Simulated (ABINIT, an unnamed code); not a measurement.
# Quasiparticle gap of Al3BC (P6_3/mmc) in ABINIT

Aim: the G0W0 gap of Al3BC (P6_3/mmc) on PBEsol, step by step.

Method: PBEsol and many-body steps on it, plane waves, in ABINIT 10.8.3.

## Step 1: The structure

It takes space group P6_3/mmc (No. 194, hexagonal). The conventional cell has a = 3.481 Å, b = 3.481 Å, c = 11.468 Å, α = 90.00°, β = 90.00°, γ = 120.00°. Nearest to Al lie 1 C at 2.00 Å and 3 B at 2.19 Å. Nearest to Al lie 3 C at 2.01 Å. Nearest to B lie 6 Al at 2.19 Å. Nearest to C lie 5 Al at 2.00 to 2.01 Å. Farther neighbours are not listed.

The cell and positions are those that the Materials Project relaxed with its own functionals (PBE, PBE+U or r2SCAN), kept fixed.

## Step 2: Ground state

This step: ABINIT 10.8.3; DFT, PBEsol, plane waves, norm-conserving pseudopotentials.

The ground-state density comes first.

The input, run.abi:

```
acell 3*1.0 Angstrom
rprim 
  3.481176662135 0.000000000017 0.000000000000
  -1.740588331082 3.014787424462 0.000000000000
  0.000000000000 0.000000000000 11.468372060000
ntypat 3
znucl 13 5 6
natom 10
typat 1 1 1 1 1 1 2 2 3 3
xred 
  0.666666666667 0.333333333333 0.924244960000
  0.333333333333 0.666666666667 0.075755040000
  0.333333333333 0.666666666667 0.424244960000
  0.666666666667 0.333333333333 0.575755040000
  0.000000000000 0.000000000000 0.750000000000
  0.000000000000 0.000000000000 0.250000000000
  0.000000000000 0.000000000000 0.000000000000
  0.000000000000 0.000000000000 0.500000000000
  0.333333333333 0.666666666667 0.250000000000
  0.666666666667 0.333333333333 0.750000000000
pp_dirpath "pseudos"
pseudos "Al.upf, B.upf, C.upf"
ecut 37
ngkpt 6 6 2
nshiftk 1
shiftk 0 0 0
kptopt 1
chksymbreak 0
nband 25
occopt 1
tolvrs 1e-10
nstep 60
prtwf 0
optforces 0
optstress 0
indata_prefix "in"
outdata_prefix "out"
tmpdata_prefix "tmp"
```

Command:

```sh
$ OMP_NUM_THREADS=1 mpirun -n 4 abinit run.abi > log
```

Numbers of over 12 decimals in the logs are rounded to 6 here.

Log:

```text
.Version 10.8.3 of ABINIT. v10.8.2 released Aug 2026.

 Symmetries : space group P6_3/m m c (#194); Bravais hP (primitive hexag.)
================================================================================
 Values of the parameters that define the memory need of the present run
     intxc =       0    ionmov =       0      iscf =       7    lmnmax =       6
     lnmax =       6     mgfft =     120  mpssoang =       3    mqgrid =    5935
     natom =      10  nloc_mem =       1    nspden =       1   nspinor =       1
    nsppol =       1      nsym =      24    n1xccc =    2501    ntypat =       3
    occopt =       1   xclevel =       2
-    mband =          25        mffmem =           1         mkmem =           4
       mpw =        8811          nfft =      192000          nkpt =          14
================================================================================
  Rough estimation (10% accuracy) of disk space for files :
================================================================================

--------------------------------------------------------------------------------
------------- Echo of variables that govern the present computation ------------
--------------------------------------------------------------------------------
 -outvars: echo values of preprocessed input variables --------
            acell      1.8897261259E+00  1.8897261259E+00  1.8897261259E+00 Bohr

      chksymbreak           0
             ecut      3.70000000E+01 Hartree
-          fftalg         312

              ixc     -116133
              kpt      0.00000000E+00  0.00000000E+00  0.00000000E+00
                       1.66666667E-01  0.00000000E+00  0.00000000E+00
                       3.33333333E-01  0.00000000E+00  0.00000000E+00
                       5.00000000E-01  0.00000000E+00  0.00000000E+00
                       1.66666667E-01  1.66666667E-01  0.00000000E+00
                       3.33333333E-01  1.66666667E-01  0.00000000E+00
                       3.33333333E-01  3.33333333E-01  0.00000000E+00
                       0.00000000E+00  0.00000000E+00  5.00000000E-01
                       1.66666667E-01  0.00000000E+00  5.00000000E-01
                       3.33333333E-01  0.00000000E+00  5.00000000E-01
                       5.00000000E-01  0.00000000E+00  5.00000000E-01
[...]
kptrlatt        6    0    0      0    6    0      0    0    2
          kptrlen      3.94708229E+01
P           mkmem           4
            natom          10
            nband          25
            ngfft          40      40     120
             nkpt          14
            nstep          60
             nsym          24
           ntypat           3
              occ      2.000000  2.000000  2.000000  2.000000  2.000000  2.000000
                       2.000000  2.000000  2.000000  2.000000  2.000000  2.000000
                       2.000000  2.000000  2.000000  2.000000  0.000000  0.000000
                       0.000000  0.000000  0.000000  0.000000  0.000000  0.000000
                       0.000000
        optforces           0
        optstress           0
            prtwf           0
            rprim      3.4811766621E+00  1.7000000000E-11  0.0000000000E+00
[...]
spgroup         194

           tolvrs      1.00000000E-10

             xred      6.6666666667E-01  3.3333333333E-01  9.2424496000E-01
[...]
znucl       13.00000    5.00000    6.00000

================================================================================

 chkinp: Checking input parameters for consistency.

================================================================================
== DATASET  1 ==================================================================
-   mpi_nproc: 4, omp_nthreads: 1 (-1 if OMP is not activated)

--- !DatasetInfo
iteration_state: {dtset: 1, }
dimensions: {natom: 10, nkpt: 14, mband: 25, nsppol: 1, nspinor: 1, nspden: 1, mpw: 8811, }
cutoff_energies: {ecut:  37.0, pawecutdg:  -1.0, }
electrons: {nelect:   3.20000000E+01, charge:   0.00000000E+00, occopt:   1.00000000E+00, tsmear:   1.00000000E-02, }

 Real(R)+Recip(G) space primitive vectors, cartesian coordinates (Bohr,Bohr^-1):
 R(1)=  6.5784705  0.0000000  0.0000000  G(1)=  0.1520110  0.0877636  0.0000000
 R(2)= -3.2892352  5.6971226  0.0000000  G(2)=  0.0000000  0.1755272  0.0000000
 R(3)=  0.0000000  0.0000000 21.6720823  G(3)=  0.0000000  0.0000000  0.0461423
 Unit cell volume ucvol=  8.1223394E+02 bohr^3
 Angles (23,13,12)=  9.00000000E+01  9.00000000E+01  1.20000000E+02 degrees

 getcut: wavevector=  0.0000  0.0000  0.0000  ngfft=  40  40 120
         ecut(hartree)=     37.000   => boxcut(ratio)=   2.02216

--- Pseudopotential description ------------------------------------------------
- Al Generated using ONCVPSP code by D. R. Hamann
- 13.00000   3.00000  180301                  znucl, zion, pspdat
12 -116133 2 -1 1876                          pspcod,pspxc,lmax,lloc,mmax
     nproj     2     2     2
  pspatm : epsatm=    0.68509285
         --- l  ekb(1:nproj) -->
[...]
pspatm: atomic psp has been read  and splines computed

- B Generated using ONCVPSP code by D. R. Hamann
-  5.00000   3.00000  180301                  znucl, zion, pspdat
12 -116133 1 -1 1534                          pspcod,pspxc,lmax,lloc,mmax
     nproj     2     2     0
  pspatm : epsatm=    3.20154509
         --- l  ekb(1:nproj) -->
[...]
pspatm: atomic psp has been read  and splines computed

- C Generated using ONCVPSP code by D. R. Hamann
-  6.00000   4.00000  180301                  znucl, zion, pspdat
12 -116133 1 -1 1248                          pspcod,pspxc,lmax,lloc,mmax
     nproj     2     2     0
  pspatm : epsatm=    4.34909242
         --- l  ekb(1:nproj) -->
[...]
pspatm: atomic psp has been read  and splines computed

   6.14778627E+02                                ecore*ucvol(ha*bohr**3)
--------------------------------------------------------------------------------

_setup2: Arith. and geom. avg. npw (full set) are    8729.736    8729.704

================================================================================

--- !BeginCycle
iteration_state: {dtset: 1, }
solver: {iscf: 7, nstep: 60, nline: 4, wfoptalg: 0, }
tolerances: {tolvrs: 1.00E-10, }

     iter   Etot(hartree)      deltaE(h)  residm     vres2
 ETOT  1  -31.373909254927    -3.137E+01 4.383E-02 2.137E+03
 ETOT  2  -31.641805734382    -2.679E-01 2.389E-02 1.205E+03
 ETOT  3  -31.832700357595    -1.909E-01 5.975E-03 2.055E+01
 ETOT  4  -31.836003080589    -3.303E-03 3.286E-03 3.074E+00
 ETOT  5  -31.836194301587    -1.912E-04 8.034E-04 2.838E-02
 ETOT  6  -31.836196951478    -2.650E-06 3.341E-04 6.809E-03
 ETOT  7  -31.836197499363    -5.479E-07 2.741E-04 2.068E-05
 ETOT  8  -31.836197503587    -4.224E-09 1.277E-04 1.487E-06
 ETOT  9  -31.836197503683    -9.672E-11 1.081E-04 1.681E-09
 ETOT 10  -31.836197503685    -1.190E-12 5.835E-05 3.213E-11

 At SCF step   10       vres2   =  3.21E-11 < tolvrs=  1.00E-10 =>converged.

--- !ResultsGS
iteration_state: {dtset: 1, }
comment   : Summary of ground state results
lattice_vectors:
- [  6.5784705,   0.0000000,   0.0000000, ]
- [ -3.2892352,   5.6971226,   0.0000000, ]
- [  0.0000000,   0.0000000,  21.6720823, ]
lattice_lengths: [   6.57847,    6.57847,   21.67208, ]
lattice_angles: [ 90.000,  90.000, 120.000, ] # degrees, (23, 13, 12)
lattice_volume:   8.1223394E+02
convergence: {deltae: -1.190E-12, res2:  3.213E-11, residm:  5.835E-05, diffor:  0.000E+00, }
etotal    :  -3.18361975E+01
entropy   :   0.00000000E+00
fermie    :   2.93545183E-01
cartesian_stress_tensor: null
pressure_GPa: null
xred      :
- [  6.6667E-01,   3.3333E-01,   9.2424E-01, Al]
- [  3.3333E-01,   6.6667E-01,   7.5755E-02, Al]
- [  3.3333E-01,   6.6667E-01,   4.2424E-01, Al]
- [  6.6667E-01,   3.3333E-01,   5.7576E-01, Al]
- [  0.0000E+00,   0.0000E+00,   7.5000E-01, Al]
- [  0.0000E+00,   0.0000E+00,   2.5000E-01, Al]
- [  0.0000E+00,   0.0000E+00,   0.0000E+00,  B]
- [  0.0000E+00,   0.0000E+00,   5.0000E-01,  B]
- [  3.3333E-01,   6.6667E-01,   2.5000E-01,  C]
- [  6.6667E-01,   3.3333E-01,   7.5000E-01,  C]
cartesian_forces: null
force_length_stats: {min: null, max: null, mean: null, }

 Integrated electronic density in atomic spheres:
 ------------------------------------------------
 Atom  Sphere_radius  Integrated_density
[...]
================================================================================

 ----iterations are completed or convergence reached----

 Mean square residual over all n,k,spin=   71.230E-08; max=  58.350E-06
 reduced coordinates (array xred) for   10 atoms
[...]
0.000000000000      0.000000000000      0.250000000000
       0.000000000000      0.000000000000      0.000000000000
       0.000000000000      0.000000000000      0.500000000000
       0.333333333333      0.666666666667      0.250000000000
       0.666666666667      0.333333333333      0.750000000000
 rms dE/dt=  0.0000E+00; max dE/dt=  0.0000E+00; dE/dt below (all hartree)
    1       0.000000000000      0.000000000000      0.000000000000
    2       0.000000000000      0.000000000000      0.000000000000
    3       0.000000000000      0.000000000000      0.000000000000
    4       0.000000000000      0.000000000000      0.000000000000
    5       0.000000000000      0.000000000000      0.000000000000
    6       0.000000000000      0.000000000000      0.000000000000
    7       0.000000000000      0.000000000000      0.000000000000
    8       0.000000000000      0.000000000000      0.000000000000
    9       0.000000000000      0.000000000000      0.000000000000
   10       0.000000000000      0.000000000000      0.000000000000

 cartesian coordinates (angstrom) at end:
[...]
6      0.000000     0.000000     2.867093
    7      0.000000     0.000000     0.000000
    8      0.000000     0.000000     5.734186
    9     -9.67e-12     2.009858     2.867093
   10      1.740588     1.004929     8.601279
 length scales=  1.889726125908  1.889726125908  1.889726125908 bohr
              =  1.000000000000  1.000000000000  1.000000000000 angstroms
 prteigrs : about to open file out_EIG
 Fermi (or HOMO) energy (hartree) =   0.29355   Average Vxc (hartree)=  -0.38531
 Eigenvalues (hartree) for nkpt=  14  k points:
 kpt#   1, nband= 25, wtk=  0.01389, kpt=  0.0000  0.0000  0.0000 (reduced coord)
  -0.21121   -0.19755   -0.13511   -0.08729    0.00253    0.11062    0.14653    0.21120
   0.21120    0.21288    0.21288    0.27080    0.28866    0.28866    0.29355    0.29355
   0.35271    0.42115    0.43645    0.43645    0.44296    0.44584    0.44584    0.49233
   0.50911
 prteigrs : prtvol=0 or 1, do not print more k-points.

--- !EnergyTerms
iteration_state     : {dtset: 1, }
comment             : Components of total free energy in Hartree
kinetic             :  1.79113137695825E+01
hartree             :  4.00306785598984E+00
xc                  : -1.34117534248033E+01
Ewald energy        : -3.23175126535286E+01
psp_core            :  7.56898468262311E-01
local_psp           : -1.08032906522912E+01
non_local_psp       :  2.02507913310385E+00
total_energy        : -3.18361975036846E+01
total_energy_eV     : -8.66307066876099E+02
band_energy         :  2.74885921183195E+00

== END DATASET(S) ==============================================================
================================================================================

 -outvars: echo values of variables after computation  --------
           etotal     -3.1836197504E+01
            nband          25
             nkpt          14
          spgroup         194
 [... the other variables as echoed above ...]

 Calculation completed.
```

Wall time 38 s (4 MPI ranks of Arm Neoverse V1, shared host); peak memory 0.46 GiB; 2.5 min of CPU time.

This step gave:

- total energy: -866.3071 eV
- gap: 0.3706 eV
- k of the valence top: 0, 0, 0
- k of the conduction bottom: 0.5, 0, 0
- least direct gap: 1.610 eV

The gap is indirect, with the least direct gap 1.24 eV higher.

(Part 1 of 3 ends here.)

[Paths, hosts, dates, memory and timing lines, banners, echoed tables and standing remarks are left out of the program output.]

[Logs are printed without paths, hosts, clocks, repeated set-up lines and the standing remarks that a program may print on its own settings, such as how far it seeks lower states.]

[Runs of the session that timed out or met a known fault of the program may be left out.]

[Hosts, paths, dates, database ids (printed as entryN), source tags and the programs' standing remarks are cut or masked in the printed files.]

[G0W0 gaps are taken among the corrected bands and points alone; a level outside them can change the order at an edge.]

[Where the unnamed code stands beside ABINIT at settings called matched, ABINIT's density can come from a denser mesh and the files from another edition; pairs whose starting gaps differed by over 0.03 eV were left out, so agreement reads better than it is.]
